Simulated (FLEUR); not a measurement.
# Collinear magnetic orders of NdCd with FLEUR

Aim: find out whether NdCd carries moments, and which collinear order costs least.

Program: FLEUR MaX-R8.1. Level of theory: PBE with U = 6 eV on Nd f; all-electron FLAPW, Dirac cores, scalar-relativistic bands. Results are calculated unless marked as measured.

### Step 1. The structure

Symmetry: Pm-3m, No. 221, cubic system. The conventional cell has a = 3.845 Å, b = 3.845 Å, c = 3.845 Å, α = 90.00°, β = 90.00°, γ = 90.00°. Nearest to Nd lie 8 Cd at 3.33 Å. Cd has 8 Nd at 3.33 Å nearest. Farther neighbours are not listed.

As a file:

```cif
data_structure
_symmetry_space_group_name_H-M 'Pm-3m'
_symmetry_Int_Tables_number 221
_cell_length_a 3.8446
_cell_length_b 3.8446
_cell_length_c 3.8446
_cell_angle_alpha 90.000
_cell_angle_beta 90.000
_cell_angle_gamma 90.000
_cell_volume 56.83
loop_
_atom_site_label
_atom_site_type_symbol
_atom_site_symmetry_multiplicity
_atom_site_Wyckoff_symbol
_atom_site_fract_x
_atom_site_fract_y
_atom_site_fract_z
_atom_site_occupancy
Nd1 Nd 1 b 0.50000 0.50000 0.50000 1
Cd1 Cd 1 a 0.00000 0.00000 0.00000 1
```

The cell comes from a database of computed structures and need not be the stable phase.

### Step 2. Order 1, typed as ferro +

The parallel start comes first: it shows whether parallel moments hold. The U counters the self-interaction that shrinks the moments of a localised shell.

The file n_mmp_mat seeds the f occupations with whole cubic orbitals by Hund's first rule, so that the U acts from the first pass. inpgen writes inp.xml from crystal.txt; cutoffs, mixing, functional, smearing and local orbitals are then set in the file. The k list default-1 (kpts.xml, not shown) is a Γ-centred 6×6×6 mesh; where the ranks do not divide the number of points, some are split in two of half the weight.

Contents of inp.xml:

```
<?xml version="1.0" encoding="UTF-8" standalone="no"?>
<fleurInput fleurInputVersion="0.39">
   <comment>
      NdCd
   </comment>
   <calculationSetup>
      <cutoffs Kmax="3.6" Gmax="10.8" GmaxXC="10.8" numbands="0"/>
      <scfLoop itmax="130" minDistance="0.0001" maxIterBroyd="15" imix="Anderson" alpha="0.05" precondParam="0.0" spinf="2.0" sdNocoIR="T"/>
      <coreElectrons ctail="T" frcor="F" kcrel="0" coretail_lmax="0"/>
      <xcFunctional name="pbe" relativisticCorrections="F"/>
      <magnetism jspins="2"/>
      <soc l_soc="F" theta="0.0" phi="0.0" spav="F"/>
      <expertModes spex="0" secvar="F"/>
      <geometryOptimization l_f="F" forcealpha="1.0" forcemix="BFGS" epsdisp="0.00001" epsforce="0.00001"/>
      <ldaU l_linMix="F" mixParam="0.05" spinf="1.0"/>
   </calculationSetup>
   <cell>
      <bzIntegration valenceElectrons="32.0" mode="hist" fermiSmearingEnergy="0.00293995">
         <kPointListSelection listName="default-1"/>
         <xi:include xmlns:xi="http://www.w3.org/2001/XInclude" href="kpts.xml"> </xi:include>
      </bzIntegration>
      <xi:include xmlns:xi="http://www.w3.org/2001/XInclude" href="sym.xml"> </xi:include>
      <bulkLattice scale="1.0">
         <bravaisMatrix>
            <row-1>    7.2652551748913110     0.0000000000000000     0.0000000000000000</row-1>
            <row-2>    0.0000000000000000     7.2652551748913110     0.0000000000000000</row-2>
            <row-3>    0.0000000000000000     0.0000000000000000     7.2652551748913110</row-3>
         </bravaisMatrix>
      </bulkLattice>
   </cell>
   <atomSpecies>
      <species name="Neodymium 3.001" element="Nd" atomicNumber="60">
         <mtSphere radius="2.8" gridPoints="925" logIncrement="0.014"/>
         <atomicCutoffs lmax="10" lnonsphr="8"/>
         <electronConfig flipSpins="F">
            <coreConfig>(1s1/2) (2s1/2) (2p1/2) (2p3/2) (3s1/2) (3p1/2) (3p3/2) (4s1/2) (3d3/2) (3d5/2) (4p1/2) (4p3/2) (4d3/2) (4d5/2)</coreConfig>
            <valenceConfig>(5s1/2) (5p1/2) (5p3/2) (6s1/2) (4f5/2) (4f7/2)</valenceConfig>
            <stateOccupation state="(4f5/2)" spinUp="1.2147857142857" spinDown="0.4995"/>
            <stateOccupation state="(4f7/2)" spinUp="2.2857142857143" spinDown="0.0"/>
         </electronConfig>
         <energyParameters s="6" p="6" d="5" f="4"/>
         <ldaU l="3" U="6.0" J="0.0" l_amf="F"/>
         <lo type="SCLO" l="0" n="5" eDeriv="0"/>
         <lo type="SCLO" l="1" n="5" eDeriv="0"/>
      </species>
      <species name="Cadmium (Cd)" element="Cd" atomicNumber="48">
         <mtSphere radius="2.8" gridPoints="925" logIncrement="0.014"/>
         <atomicCutoffs lmax="10" lnonsphr="8"/>
         <electronConfig flipSpins="F">
            <coreConfig>(1s1/2) (2s1/2) (2p1/2) (2p3/2) (3s1/2) (3p1/2) (3p3/2) (4s1/2) (3d3/2) (3d5/2)</coreConfig>
            <valenceConfig>(4p1/2) (4p3/2) (5s1/2) (4d3/2) (4d5/2)</valenceConfig>
         </electronConfig>
         <energyParameters s="5" p="5" d="4" f="4"/>
         <lo type="SCLO" l="1" n="4" eDeriv="0"/>
      </species>
   </atomSpecies>
   <atomGroups>
      <atomGroup species="Neodymium 3.001">
         <relPos label="                   1">1.000/2.000 1.000/2.000 1.000/2.000</relPos>
         <force calculate="T" relaxXYZ="TTT"/>
      </atomGroup>
      <atomGroup species="Cadmium (Cd)">
         <relPos label="                   2">.0000000000 .0000000000 .0000000000</relPos>
         <force calculate="T" relaxXYZ="TTT"/>
      </atomGroup>
   </atomGroups>
   <output dos="F" band="F" slice="F">
      <bandDOS minEnergy="-.5*Htr" maxEnergy="0.5*Htr" sigma="0.015" storeEVData="T"/>
      <plotting iplot="0" polar="F">
         <plot TwoD="T" vec1="  1.0  0.0  0.0" vec2="  0.0  1.0  0.0" vec3="  0.0  0.0  1.0" zero="  0.0  0.0  0.0" file="plot"/>
      </plotting>
      <moessbauerParams electricFieldGradient="F" isomerShift="F" coreHyperfine="F" valenceHyperfine="F"/>
   </output>
</fleurInput>
```

Contents of crystal.txt:

```
NdCd
&input film=F cartesian=F /
3.84460747000  0.00000000000  0.00000000000
0.00000000000  3.84460747000  0.00000000000
0.00000000000  0.00000000000  3.84460747000
1.8897261246
1.0 1.0 1.0

2
60 0.50000000000  0.50000000000  0.50000000000 : 3.001
48 0.00000000000  0.00000000000  0.00000000000

&kpt div1=6 div2=6 div3=6 gamma=T /
```

Run with:

```console
OMP_NUM_THREADS=1 inpgen -f crystal.txt > inpgen.log  # inp.xml is then edited as shown
OMP_NUM_THREADS=1 mpirun -n 4 fleur_MPI > fleur.log
```

Log:

```text
Welcome to FLEUR        (www.flapw.de)
      MaX-Release 8.1          (www.max-centre.eu)

 ========== k-point set info ==========
 Selected k-point list: default-1
 k-point list type: mesh
 6 x 6 x 6
 Number of k points: 20

 ------------Calculation Setup---------------------------
 Number of MPI-tasks      :            4
 Number of PE/node        :            4
 Number of OMP-threads    :            1
 k-points in parallel     :            4
 pe's per k-point         :            1
 No of k-point loops      :            5
 Eigenvalue solver        :       lapack
 Number of basis functions:          332
 Approximate size of matrices (H+S) per k-point:         0.002 GB
 --------------------------------------------------------
 Iteration:     1   Distance:      31.42138197 me/bohr^3
 Iteration:     2   Distance:      29.52634789 me/bohr^3
 Iteration:     3   Distance:      22.50604822 me/bohr^3
 Iteration:     4   Distance:      58.60317973 me/bohr^3
 Iteration:     5   Distance:      59.26989334 me/bohr^3
 Iteration:     6   Distance:      62.33207332 me/bohr^3
 Invalid elements in DFT+U matrix after mixing:
 Reset of history
 Iteration:     7   Distance:      59.27335503 me/bohr^3
 Iteration:     8   Distance:      12.31193967 me/bohr^3
 Iteration:     9   Distance:       8.85157448 me/bohr^3
 Iteration:    10   Distance:       8.38380042 me/bohr^3
 Iteration:    11   Distance:       3.99677842 me/bohr^3
 Iteration:    12   Distance:       2.97837840 me/bohr^3
 Iteration:    13   Distance:       1.04600130 me/bohr^3
 Iteration:    14   Distance:       0.22840662 me/bohr^3
 Iteration:    15   Distance:       0.20798322 me/bohr^3
 Iteration:    16   Distance:       0.09432585 me/bohr^3
 Iteration:    17   Distance:       0.10718857 me/bohr^3
 Iteration:    18   Distance:       0.01860598 me/bohr^3
 Iteration:    19   Distance:       0.02296529 me/bohr^3
 Iteration:    20   Distance:       0.00494584 me/bohr^3
 Iteration:    21   Distance:       0.00232335 me/bohr^3
 Iteration:    22   Distance:       0.00050294 me/bohr^3
 Iteration:    23   Distance:       0.00048285 me/bohr^3
 Iteration:    24   Distance:       0.00019694 me/bohr^3
 Iteration:    25   Distance:       0.00008855 me/bohr^3

 ********************************************************************
 Run finished successfully
 Stop message:
   all done
 ********************************************************************

--- out.xml (last complete iteration) ---
<iteration numberForCurrentRun="   25" overallNumber="   25">
         [... left out ...]
         <bandgap value="0.0149348362" units="eV"/>
         <sumValenceSingleParticleEnergies value="-15.7745824219" units="Htr"/>
         <FermiEnergy value="0.2950833471" units="Htr"/>
         <valenceDensity>
            <mtCharges spin="1">
               <mtCharge atomType="1" total="7.5260765" s="1.0626782" p="2.9100331" d="0.5730170" f="2.9794006"/>
               <mtCharge atomType="2" total="8.5717958" s="0.4165169" p="3.2793773" d="4.8685157" f="0.0057866"/>
            </mtCharges>
            <mtCharges spin="2">
               <mtCharge atomType="1" total="4.2375889" s="1.0551183" p="2.8861010" d="0.2792383" f="0.0162479"/>
               <mtCharge atomType="2" total="8.5572833" s="0.4368799" p="3.2619311" d="4.8551558" f="0.0024270"/>
            </mtCharges>
            <spinDependentCharge spin="1" total="17.8150802" interstitial="1.7172078" mtSpheres="16.0978723"/>
            <spinDependentCharge spin="2" total="14.1849198" interstitial="1.3900477" mtSpheres="12.7948722"/>
            <totalCharge value="32.0000000000"/>
         </valenceDensity>
         [... left out ...]
         <allElectronCharges>
            <spinDependentCharge spin="1" total="55.8150802" interstitial="1.7172750" mtSpheres="54.0978051"/>
            <spinDependentCharge spin="2" total="52.1849198" interstitial="1.3901170" mtSpheres="50.7948028"/>
            <totalCharge value="107.9999999797"/>
         </allElectronCharges>
         <magneticMomentsInMTSpheres units="muBohr">
            <globalMagMoment atomType="1" vec="0.00000   0.00000   3.28849"/>
            <localMagMoment atomType="1" vec="0.00000   0.00000   3.28849"/>
            <globalMagMoment atomType="2" vec="0.00000   0.00000   0.01451"/>
            <localMagMoment atomType="2" vec="0.00000   0.00000   0.01451"/>
         </magneticMomentsInMTSpheres>
         <moessbauerParams unitsHFF="kG" unitsIS="e/bohr^3" unitsEFG="Htr/bohr^2">
         </moessbauerParams>
         <totalEnergy value="   -15226.0828663145" units="Htr">
            <sumOfEigenvalues value="    -9300.2212130394">
               <coreElectrons value="-9284.4466306176"/>
               <valenceElectrons value="-15.7745824219"/>
            </sumOfEigenvalues>
            <densityCoulombPotentialIntegral value="-25059.5980268946"/>
            <densityEffectivePotentialIntegral value="-25553.0051254716"/>
            <chargeDenXCDenIntegral value="-377.8849956370"/>
            <FockExchangeEnergyValence value="0.0000000000"/>
            <FockExchangeEnergyCore value="0.0000000000"/>
            <atomTypeDependentContributions atomType="1">
               <electronNucleiInteractionDifferentMTs value="11743.3498611209"/>
               <MadelungTerm value="-30.3752329811"/>
            </atomTypeDependentContributions>
            <atomTypeDependentContributions atomType="2">
               <electronNucleiInteractionDifferentMTs value="6782.5082959060"/>
               <MadelungTerm value="-15.2731413881"/>
            </atomTypeDependentContributions>
            <dftUCorrection value="-0.3237617337"/>
            <tkbTimesEntropy value="0.0011948660"/>
            <freeEnergy value="-15226.0840611805"/>
            <extrapolationTo0K value="-15226.0834637475"/>
         </totalEnergy>
         <ldaUDensityMatrix>
            <densityMatrixFor spin="1" atomType="1" uIndex="1" l="3" U="6.00000000" J="0.00000000">
               (+0.37272,+0.00000) (+0.00000,+0.00000) (+0.00000,+0.00000) (+0.00000,+0.00000) (-0.47766,+0.00000) (+0.00000,+0.00000) (+0.00000,+0.00000)
               (+0.00000,+0.00000) (+0.49624,+0.00000) (+0.00000,+0.00000) (+0.00000,+0.00000) (+0.00000,+0.00000) (+0.49314,+0.00000) (+0.00000,+0.00000)
               (+0.00000,+0.00000) (+0.00000,+0.00000) (+0.61938,+0.00000) (+0.00000,+0.00000) (+0.00000,+0.00000) (+0.00000,+0.00000) (-0.47766,+0.00000)
               (+0.00000,+0.00000) (+0.00000,+0.00000) (+0.00000,+0.00000) (+0.00272,+0.00000) (+0.00000,+0.00000) (+0.00000,+0.00000) (+0.00000,+0.00000)
               (-0.47766,+0.00000) (+0.00000,+0.00000) (+0.00000,+0.00000) (+0.00000,+0.00000) (+0.61938,+0.00000) (+0.00000,+0.00000) (+0.00000,+0.00000)
               (+0.00000,+0.00000) (+0.49314,+0.00000) (+0.00000,+0.00000) (+0.00000,+0.00000) (+0.00000,+0.00000) (+0.49624,+0.00000) (+0.00000,+0.00000)
               (+0.00000,+0.00000) (+0.00000,+0.00000) (-0.47766,+0.00000) (+0.00000,+0.00000) (+0.00000,+0.00000) (+0.00000,+0.00000) (+0.37272,+0.00000)
            </densityMatrixFor>
            <densityMatrixFor spin="2" atomType="1" uIndex="1" l="3" U="6.00000000" J="0.00000000">
               (+0.00208,+0.00000) (+0.00000,+0.00000) (+0.00000,+0.00000) (+0.00000,+0.00000) (-0.00069,+0.00000) (+0.00000,+0.00000) (+0.00000,+0.00000)
               (+0.00000,+0.00000) (+0.00283,+0.00000) (+0.00000,+0.00000) (+0.00000,+0.00000) (+0.00000,+0.00000) (+0.00015,+0.00000) (+0.00000,+0.00000)
               (+0.00000,+0.00000) (+0.00000,+0.00000) (+0.00244,+0.00000) (+0.00000,+0.00000) (+0.00000,+0.00000) (+0.00000,+0.00000) (-0.00069,+0.00000)
               (+0.00000,+0.00000) (+0.00000,+0.00000) (+0.00000,+0.00000) (+0.00155,+0.00000) (+0.00000,+0.00000) (+0.00000,+0.00000) (+0.00000,+0.00000)
               (-0.00069,+0.00000) (+0.00000,+0.00000) (+0.00000,+0.00000) (+0.00000,+0.00000) (+0.00244,+0.00000) (+0.00000,+0.00000) (+0.00000,+0.00000)
               (+0.00000,+0.00000) (+0.00015,+0.00000) (+0.00000,+0.00000) (+0.00000,+0.00000) (+0.00000,+0.00000) (+0.00283,+0.00000) (+0.00000,+0.00000)
               (+0.00000,+0.00000) (+0.00000,+0.00000) (-0.00069,+0.00000) (+0.00000,+0.00000) (+0.00000,+0.00000) (+0.00000,+0.00000) (+0.00208,+0.00000)
            </densityMatrixFor>
         </ldaUDensityMatrix>
         <ldaUDensityMatrixConvergence>
            <distance spin="1" distance="0.000000"/>
            <distance spin="2" distance="0.000000"/>
         </ldaUDensityMatrixConvergence>
         <densityConvergence units="me/bohr^3">
            <chargeDensity spin="1" distance="0.0000580715"/>
            <chargeDensity spin="2" distance="0.0000476430"/>
            <overallChargeDensity distance="0.0000586744"/>
            <spinDensity distance="0.0000885530"/>
         </densityConvergence>
      </iteration>
```

Run time: 14 s. Hardware: 4 MPI ranks of Intel Xeon 6975P-C (Granite Rapids), shared host; peak memory 0.28 GiB.

Numbers from this step:

```
free energy                                                       : -414322.8544 eV
program's band gap on this mesh (in a metal only a level spacing) : 0.01493 eV
magnetization                                                     : 3.630 μB
final state                                                       : ferromagnetic
largest moment                                                    : 3.288 μB
```

After 25 cycles the largest moment stands at 3.29 μB.

(Part 1 of 3 ends here.)

[Logs and program files are shortened in this print: banners, set-up blocks, solver, clock and traceback lines can be left out without a mark of their own.]

[Logs are printed without paths, hosts, clocks, repeated set-up lines and the standing remarks that a program may print on its own settings, such as how far it seeks lower states.]

[Hosts, paths, dates, database ids (printed as entryN), source tags and the programs' standing remarks are cut or masked in the printed files.]

[Where a cell is said to come from a database of computed structures, the database is the Materials Project.]
